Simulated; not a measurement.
# CdF2 (model structure): what the settings do to the optical spectrum

Aim: to see which settings the spectrum of CdF2 (model structure) depends on, and what each costs. The cell was made here by substitution or stacking, whether or not such a phase is known.

Main program and level: unnamed code; DFT, PBE, plane-wave PAW, default files, scalar-relativistic, independent-particle optical response without local fields.

## (1) The structure

The cell holds 3 atoms: 1 Cd and 2 F. Cell: a = 3.157 Å, b = 3.155 Å, c = 28.128 Å, α = 90.0°, β = 90.0°, γ = 89.9°. All Cl replaced by F in a single layer of CdCl2. Vacuum lies along c. The height across the vacuum is the one that the program set for its solve, not the one typed.

Coordinates:

```cif
data_structure
_symmetry_space_group_name_H-M 'P 1'
_symmetry_Int_Tables_number 1
_cell_length_a 3.1574
_cell_length_b 3.1550
_cell_length_c 28.1284
_cell_angle_alpha 90.000
_cell_angle_beta 90.000
_cell_angle_gamma 89.909
_cell_volume 280.21
loop_
_atom_site_label
_atom_site_type_symbol
_atom_site_fract_x
_atom_site_fract_y
_atom_site_fract_z
_atom_site_occupancy
Cd1 Cd 0.00859 0.49801 0.33461 1
F2 F 0.00000 0.00000 0.29608 1
F3 F 0.50759 0.51475 0.37302 1
```

## (2) Relaxation

The structure was built or cut out here, so it is relaxed before any spectrum is computed.

This step: DFT, PBE, plane-wave PAW, default files, scalar-relativistic, relaxation.

The input, input.yaml:

```yaml
crystal:
  lattice:
    - [3.15743456, 0.0, 0.0]
    - [0.00502785, 3.15497897, 0.0]
    - [0.0, 0.0, 18.82076046]
  atoms:
    - { symbol: Cd, position: [0.00858746, 0.49800599, 0.50009281] }
    - { symbol: F, position: [0.0, 0.0, 0.44250487] }
    - { symbol: F, position: [0.50758646, 0.51474692, 0.55749513] }
  periodic: [true, true, false]
kpoints:
  mp_grid: { grid: [8, 8, 1] }
scf:
  occupations: { method: fermi_dirac, width: 0.05 }
hamiltonian:
  xc: pbe
  pseudopotentials: { kind: paw }
output:
  forces: true
  stress: true
relax:
  f_tol: 0.02
  max_steps: 50
  cell: {}
```

Launch:

```sh
$ dft run input.yaml --threads 4 --pin off --max-ram 8192MiB --backend cpu --events-out ev --progress --plain --runs-dir out
```

Numbers of over 12 decimals in the logs are rounded to 6 here.

The program printed:

```text
[...]
F+E_penalty+E_count = -9871.95630127 eV   max|allowed force component| = 2.192e-3 eV/Å   (the final SCF, on the basis selected at the relaxed cell)
  cell:  # Å, volume = 307.4136 Å³
    - [3.431425, 0.914834, 0]
    - [0.919586, 3.430121, 0]
    - [0, 0, 28.128408]
  atoms:
    - { symbol: Cd, position: [0.172070, 0.337592, 0.334577] }
    - { symbol: F, position: [-0.161272, 0.00423396, 0.299198] }
    - { symbol: F, position: [0.505376, 0.670927, 0.369940] }
[key lines of the parts left out:]
SCF converged after 6 iterations
Free energy (F): -9871.956301 eV
Fermi energy:    -6.789319 eV
P = ½ c Tr σ = 0.0104 N/m
```

Wall time 2 min (4 threads of Intel Xeon Platinum 8259CL at 2.50GHz (Skylake/Cascade Lake), shared host); peak memory 0.86 GiB.

With the open boundary the program solves in a cell lengthened to 28.1 Å along the normal; volumes below are of that cell.

Step by step (22 of 28):

```
step  energy less that of the first step (eV)  largest force component (eV/Å)  volume (Å³)
   1                                   0.0000                          4.4510       280.21
   2                                  -1.3927                          1.2532       308.22
   4                                  -1.6475                          0.1192       341.77
   5                                  -1.6502                          0.1652       341.79
   6                                  -1.6643                          0.0638       337.07
   7                                  -1.6773                          0.2407       327.07
   9                                  -1.8095                          0.3200       297.86
  10                                  -1.8967                          0.3084       283.63
  11                                  -1.9720                          0.4330       271.65
  13                                  -2.0253                          0.0163       279.89
  14                                  -2.0253                          0.0006       280.11
 15*                                  -2.1708                          0.0079       280.11
  16                                  -2.2666                          0.0418       286.92
  18                                  -2.3280                          0.1827       302.05
  19                                  -2.3369                          0.0093       298.99
  20                                  -2.3370                          0.0003       299.00
  22                                  -2.3997                          0.0499       306.38
  23                                  -2.4008                          0.0019       306.48
  24                                  -2.4005                          0.0018       307.02
  25                                  -2.4006                          0.0003       306.89
  27                                  -2.4074                          0.0022       307.41
 28*                                  -2.4076                          0.0022       307.41
```

Relaxation steps marked * repeat the geometry before them on a plane-wave basis chosen anew for their cell, so energy and pressure can jump there. Other such steps can lie between the rows shown.

```
cell as run  before  after   change
      a (Å)   3.157  3.551  +12.5 %
      b (Å)   3.155  3.551  +12.6 %
      γ (°)   89.91  60.06  -33.2 %
```

The atoms that moved most (Å, along periodic axes as changes of fractional coordinates times the final cell, across vacuum about the mean position):

```
atom      dx      dy      dz  length
 Cd1   0.413  -0.401  -0.001   0.576
  F2  -0.549  -0.133   0.088   0.572
  F3   0.136   0.534  -0.087   0.558
```

Final coordinates:

```xyz
3
Lattice="3.4314 0.9148 0.0000 0.9196 3.4301 0.0000 0.0000 0.0000 28.1284" Properties=species:S:1:pos:R:3
Cd    0.9009    1.3154    9.4111
F    -0.5495   -0.1330    8.4160
F     2.3511    2.7637   10.4058
```

The relaxation ends with a largest force component of 0.0022 eV/Å.

## (3) Spectrum

The spectrum is a sum over vertical transitions between filled and empty bands at the fixed density, so many empty bands are needed.

This step: DFT, PBE, plane-wave PAW, default files, scalar-relativistic, independent-particle optical response without local fields.

The input, input.yaml:

```yaml
crystal:
  lattice:
    - [3.4314250001, 0.9148337505, 0.0]
    - [0.919586417, 3.4301214125, 0.0]
    - [0.0, 0.0, 28.1284082774]
  atoms:
    - { symbol: Cd, position: [0.172069967, 0.3375915743, 0.3345768229] }
    - { symbol: F, position: [-0.161272087, 0.0042339623, 0.2991978191] }
    - { symbol: F, position: [0.50537604, 0.6709273734, 0.3699397227] }
  periodic: [true, true, false]
kpoints:
  mp_grid: { grid: [9, 9, 1] }
scf:
  occupations: { method: fixed }
hamiltonian:
  xc: pbe
  pseudopotentials: { kind: paw }
output:
  optics:
    e_range: [0, 15]
    de: 0.05
    sigma: 0.1
    nscf_kmesh: { grid: [16, 16, 1] }
    bands: { spectra_wanted_up_to: 15 }
```

The program printed:

```text
[...]
Crystal: 3 atoms, lattice volume = 307.414 Å³
Basis set: ecut = 420 eV, 5945 PW (Γ)
Bands: 21, of which v1, the nominal top of the filled ones, is band 17 counted from 1 (16 counted from 0)
[...]
k-points: 41 of 81 (time reversal used)
[...]
SCF 1 converged in 11 iterations: F = -9871.956471 eV  dr2 = 8.94e-13
[...]
SCF converged after 11 iterations
Free energy (F): -9871.956471 eV
[...]
Fermi energy:    -8.792397 eV
[...]
(head of the table of spectra)
# eps_inf(xx yy zz) = 1.276892 1.276896 1.222147
# eps_inf_bands = all
# eps_inf_summed_bands(xx yy zz) = 1.221317 1.221320 1.168086
# eps_inf_completed(xx yy zz) = 1.276892 1.276896 1.222147
# k_sum = mesh_cells
# eps2_relative_error = 0.0009
# eps_inf_relative_error = 0.0060
# f_sum_n_eff(xx yy zz) = 6.861812 6.861731 6.817364 of n_electrons = 34.000000
# f_sum_n_eff_momentum_only(xx yy zz) = 5.081214 5.081221 4.953563
# n_bands = 51
# n_bands_set_by = photon_energy
# valid_up_to_ev = 19.805273
# evaluated_top_ev = 123.500000
# all_electron_strengths = true
# band_completion = completed
# lanczos_steps = 9
# wanted_up_to_ev = 15.000000
# change_inside_cells = 0.0007 (estimated)
```

Run time: 1.9 min. Hardware: 4 threads; peak memory 3.1 GiB; 7.3 min of CPU time.

Numbers from this step:

- static polarisability along x: 0.6198 Å
- onset (0.5 % absorbance, or the direct gap if higher): 4.903 eV
- strongest absorbance peak: 9.497 eV
- peak absorbance: 7.917 %
- least direct gap on the mesh: 3.870 eV
- bands summed: 51
- spectra valid up to: 19.81 eV
- program's estimate of the k-sum error in Im epsilon: 0.09 %
- electrons in the f-sum: 6.862

The absorbance of the free sheet, E ∥ x or y has structure finer than the step of the table below, so its rows give means over 0.5 eV, whole bins alone (the curve runs from 0 to 15 eV). Peaks (eV: height): 5.15: 2.90, 9.50: 7.92, 12.25: 5.12, 13.00: 4.09, 13.70: 4.60.

The absorbance of the free sheet, E ∥ x or y by photon energy; means over each step:

```
photon energy (eV)  absorbance of the free sheet, E ∥ x or y (%)
               3.5                                        3.2e-5
               4.0                                        0.0547
               4.5                                         0.215
               5.0                                          1.58
               5.5                                          2.48
               6.0                                          2.22
               6.5                                          2.03
               7.0                                          1.91
               7.5                                          2.69
               8.0                                          2.59
               8.5                                          2.80
               9.0                                          4.14
               9.5                                          6.37
              10.0                                          2.63
              10.5                                          2.30
              11.0                                          2.09
              11.5                                          2.96
              12.0                                          3.89
              12.5                                          3.92
              13.0                                          3.46
              13.5                                          3.56
              14.0                                          3.63
              14.5                                          4.32
```

## (4) Functional r2SCAN

The geometry of step 3 again, with the functional and the cutoff changed.

One rung up from the GGA: a meta-GGA.

This step: DFT, r2SCAN, plane-wave PAW, default files, scalar-relativistic, independent-particle optical response without local fields.

input.yaml: that of step 3 with these lines changed.

```diff
@@ -15,3 +15,3 @@
 hamiltonian:
-  xc: pbe
+  xc: r2scan
   pseudopotentials: { kind: paw }
```

Total energies of two functionals don't compare. The cutoff isn't typed and follows the default for these files.

The program printed:

```text
[...]
Crystal: 3 atoms, lattice volume = 307.414 Å³
Basis set: ecut = 500 eV, 7899 PW (Γ), exchange–correlation on 108×108×864 points (64 copies of the dense FFT grid, shifted against one another)
Bands: 21, of which v1, the nominal top of the filled ones, is band 17 counted from 1 (16 counted from 0)
[...]
k-points: 41 of 81 (time reversal used)
[...]
SCF 1 converged in 11 iterations: F = -9888.910925 eV  dr2 = 2.83e-13
[...]
SCF converged after 11 iterations
Free energy (F): -9888.910925 eV
[...]
Fermi energy:    -9.237403 eV
[...]
(head of the table of spectra)
# eps_inf(xx yy zz) = 1.238480 1.238484 1.194617
# eps_inf_bands = all
# eps_inf_summed_bands(xx yy zz) = 1.181585 1.181589 1.138394
# eps_inf_completed(xx yy zz) = 1.238480 1.238484 1.194617
# k_sum = mesh_cells
# eps2_relative_error = 0.0012
# eps_inf_relative_error = 0.0062
# f_sum_n_eff(xx yy zz) = 6.491436 6.491421 6.370612 of n_electrons = 34.000000
# f_sum_n_eff_momentum_only(xx yy zz) = 4.465869 4.465921 4.233551
# n_bands = 48
# n_bands_set_by = photon_energy
# valid_up_to_ev = 19.608299
# evaluated_top_ev = 126.750000
# all_electron_strengths = true
# band_completion = completed
# lanczos_steps = 10
# wanted_up_to_ev = 15.000000
# change_inside_cells = 0.0007 (estimated)
```

It took 4 min on 4 threads; peak memory 4.1 GiB; 16 min of CPU time.

Numbers from this step:

| Quantity | Value |
| --- | --- |
| static polarisability along x | 0.5338 Å |
| onset (0.5 % absorbance, or the direct gap if higher) | 5.605 eV |
| strongest absorbance peak | 10.36 eV |
| peak absorbance | 7.477 % |
| least direct gap on the mesh | 4.562 eV |
| bands summed | 48 |
| spectra valid up to | 19.61 eV |
| program's estimate of the k-sum error in Im epsilon | 0.12 % |
| electrons in the f-sum | 6.491 |

The absorbance of the free sheet has structure finer than the step of the table below, so its rows give means over 0.25 eV, whole bins alone (the curve runs from 0 to 15 eV). Peaks (eV: height): base run 5.150: 2.90, 9.500: 7.92, 12.250: 5.12, 13.000: 4.09, 13.700: 4.60; functional r2SCAN 5.850: 2.77, 10.350: 7.46, 13.100: 5.23, 14.550: 4.60.

The runs together. The absorbance of the free sheet by photon energy; means over each step:

```
photon energy (eV)  base run (%)  functional r2SCAN (%)
              3.50             0                      0
              3.75       0.00251                      0
              4.00        0.0502                      0
              4.25         0.135                      0
              4.50         0.215                0.00657
              4.75         0.305                 0.0661
              5.00          1.57                  0.148
              5.25          2.73                  0.225
              5.50          2.46                  0.351
              5.75          2.33                   1.95
              6.00          2.22                   2.57
              6.25          2.12                   2.36
              6.50          2.03                   2.24
              6.75          1.94                   2.14
              7.00          1.86                   2.05
              7.25          2.27                   1.96
              7.50          2.76                   1.88
              7.75          2.68                   1.80
              8.00          2.58                   1.98
              8.25          2.58                   2.67
              8.50          2.79                   2.61
              8.75          3.08                   2.54
              9.00          3.94                   2.44
              9.25          5.88                   2.60
              9.50          7.24                   2.86
              9.75          3.99                   3.42
             10.00          2.51                   4.91
             10.25          2.34                   6.50
             10.50          2.26                   5.29
             10.75          2.22                   2.82
             11.00          2.02                   2.22
             11.25          2.45                   2.28
             11.50          3.05                   2.37
             11.75          3.04                   2.07
             12.00          3.90                   2.08
             12.25          4.80                   2.81
             12.50          3.71                   2.60
             12.75          3.23                   3.31
             13.00          3.79                   4.63
             13.25          2.91                   4.26
             13.50          3.53                   3.39
             13.75          4.44                   3.49
             14.00          3.55                   2.88
             14.25          3.20                   3.17
             14.50          4.24                   4.36
             14.75          5.61                   3.49
```

The static polarisability goes from 0.620 to 0.534 Å, the least direct gap goes from 3.87 to 4.56 eV, the onset goes from 4.90 to 5.60 eV and the strongest peak goes from 9.50 to 10.4 eV, at 2.1 times the base run's time.

(Part 1 of 3 ends here.)

[Logs are printed without paths, hosts, clocks, repeated set-up lines and the standing remarks that a program may print on its own settings, such as how far it seeks lower states.]

[Hosts, paths, dates, database ids (printed as entryN), source tags and the programs' standing remarks are cut or masked in the printed files.]
